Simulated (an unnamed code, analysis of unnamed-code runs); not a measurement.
Records of electronic-structure calculations.

### A hop of H in YScO3 (Pnma), charge +1

The cell holds 41 atoms: 8 Y, 8 Sc, 24 O and 1 H. Cell: a = 9.434 Å, b = 7.769 Å, c = 9.607 Å, α = 64.8°, β = 48.2°, γ = 67.1°. It derives from YScO3 (space group Pnma). Nearest the centre at fractional (0.846, 0.564, 0.312): O22 at 1.42 Å, O18 at 1.42 Å, Sc10 at 1.59 Å, H41 at 1.69 Å, Y3 at 1.94 Å, Y8 at 2.42 Å, O20 at 2.43 Å, O34 at 2.49 Å. The cell carries charge +1.

* method: plane-wave PAW DFT, LDA; relaxation of all atoms of a defect supercell at fixed charge in a uniform background (and 1 further level or step)
* program: unnamed code
* settings of one run: cutoff 420 eV, 1×1×1 k-mesh, hop length ideal 0.899092 Å
* cost: 5 runs, 8.9 min in all on 4 threads of Arm Neoverse V2, shared host (the runs of this entry)
* notes: The cell carries charge +1 in a uniform background. One k-point samples the zone, so gaps and level spacings can miss the band edges.
* barrier forward: 0.62 eV
* barrier backward: 0.87 eV
* end less start: -0.25 eV
* hop length: 2.84 Å
* band iterations, as the log counts them: 16

The top of the band lies 0.62 eV above the start and 0.87 eV above the end. For hydrogen, zero-point energy and tunnelling change the rate much, so no rate follows from this barrier alone.

[Hosts, paths, dates, database ids (printed as entryN), source tags and the programs' standing remarks are cut or masked in the printed files.]
